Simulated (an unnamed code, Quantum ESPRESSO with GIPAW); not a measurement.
# Assigning the 13C lines of C2H3N

The values are calculated: DFT, PBEsol, plane-wave PAW (pslibrary 1.0.0 recipes), scalar-relativistic, GIPAW shieldings (Quantum ESPRESSO with GIPAW, a patched development version). To turn shieldings into shifts, lines fitted to measured solids are used. 13C: δ = (162.2 − σ), zero at TMS, fitted to 6 measured values, from C, KHCO3, Li2CO3, MgCO3, Na2CO3 and SiC, with a scatter of 0.77 ppm r.m.s., on σ without the shape term. Kinds of site that fitted badly were split off after the misses were seen, so the scatter is that of the points kept. Spans are on the shift scale.

```
CELL_PARAMETERS angstrom
4.10200 0.00000 0.00000
0.00000 8.24400 0.00000
-1.39767 0.00000 7.84649
ATOMIC_POSITIONS crystal
N 0.49216 0.23817 0.95222
N 0.50784 0.73817 0.54778
N 0.50784 0.76183 0.04778
N 0.49216 0.26183 0.45222
C 0.31361 0.15366 0.86139
C 0.68639 0.65366 0.63861
C 0.68639 0.84634 0.13861
C 0.31361 0.34634 0.36139
C 0.09399 0.04856 0.74947
C 0.90601 0.54856 0.75053
C 0.90601 0.95144 0.25053
C 0.09399 0.45144 0.24947
H 0.96588 0.96642 0.82553
H 0.03412 0.46642 0.67447
H 0.03412 0.03358 0.17447
H 0.96588 0.53358 0.32553
H 0.23604 0.97424 0.67239
H 0.76396 0.47424 0.82761
H 0.76396 0.02576 0.32761
H 0.23604 0.52576 0.17239
H 0.90792 0.12053 0.66357
H 0.09208 0.62053 0.83643
H 0.09208 0.87947 0.33643
H 0.90792 0.37947 0.16357
```

The cell is an entry of the Crystallography Open Database; it need not be the form that is stable at ambient conditions. The coordinates shown are those after relaxation (atoms relaxed).

The C sites:

| site | atom no. | atoms in cell | site symmetry | surroundings | bonds (Å) |
| --- | --- | --- | --- | --- | --- |
| C(1) | 5 | 4 | 1 | CNC | 1.17 to 1.44 |
| C(2) | 9 | 4 | 1 | CCH3 | 1.10 to 1.44 |

The lines, in order of position:

| line | δ_iso (ppm) | relative area | span (ppm) | skew |
| --- | --- | --- | --- | --- |
| A | 125.1 | 1 | 351.1 | 1.00 |
| B | -4.9 | 1 | 24.0 | 0.87 |

Simulated spectrum: 13C MAS at 10 kHz, 7.05 T (75.5 MHz), lines broadened by 1.3 ppm; rigid lattice, with dipolar and J couplings left out. Its lines over 1.5 % of the strongest:

| δ (ppm) | area |
| --- | --- |
| 257.6 | 0.19 |
| 125.1 | 0.63 |
| -4.9 | 1.00 |
| -7.3 | 0.11 |
| -139.8 | 0.05 |

Assign each line to a crystallographic site.

By the calculation: A is C(1) (CNC); B is C(2) (CCH3). The bonded neighbours set the region: A with NC; B with CH3.

Measured cost of this study's runs, whether or not they are used above (PBEsol, H3C2N, 24 atoms), on shared hosts:

| program | run | k-mesh | cutoff | hardware | runs | wall time |
| --- | --- | --- | --- | --- | --- | --- |
| unnamed code | SCF and fields at the nuclei | 4×2×3 | 420 eV | 4 threads of Arm Neoverse V1 | 1 | 5.3 s |

Each time is that of one step. Some steps read the files of earlier runs, which need not all be listed here.

[Banner, clock, file and message-heading lines were taken out of the pw.x and gipaw.x logs.]

[Logs are printed without paths, hosts, clocks, repeated set-up lines and the standing remarks that a program may print on its own settings, such as how far it seeks lower states.]

[Hosts, paths, dates, database ids (printed as entryN), source tags and the programs' standing remarks are cut or masked in the printed files.]

[This study's Quantum ESPRESSO runs used a patched development version (8.0dev).]
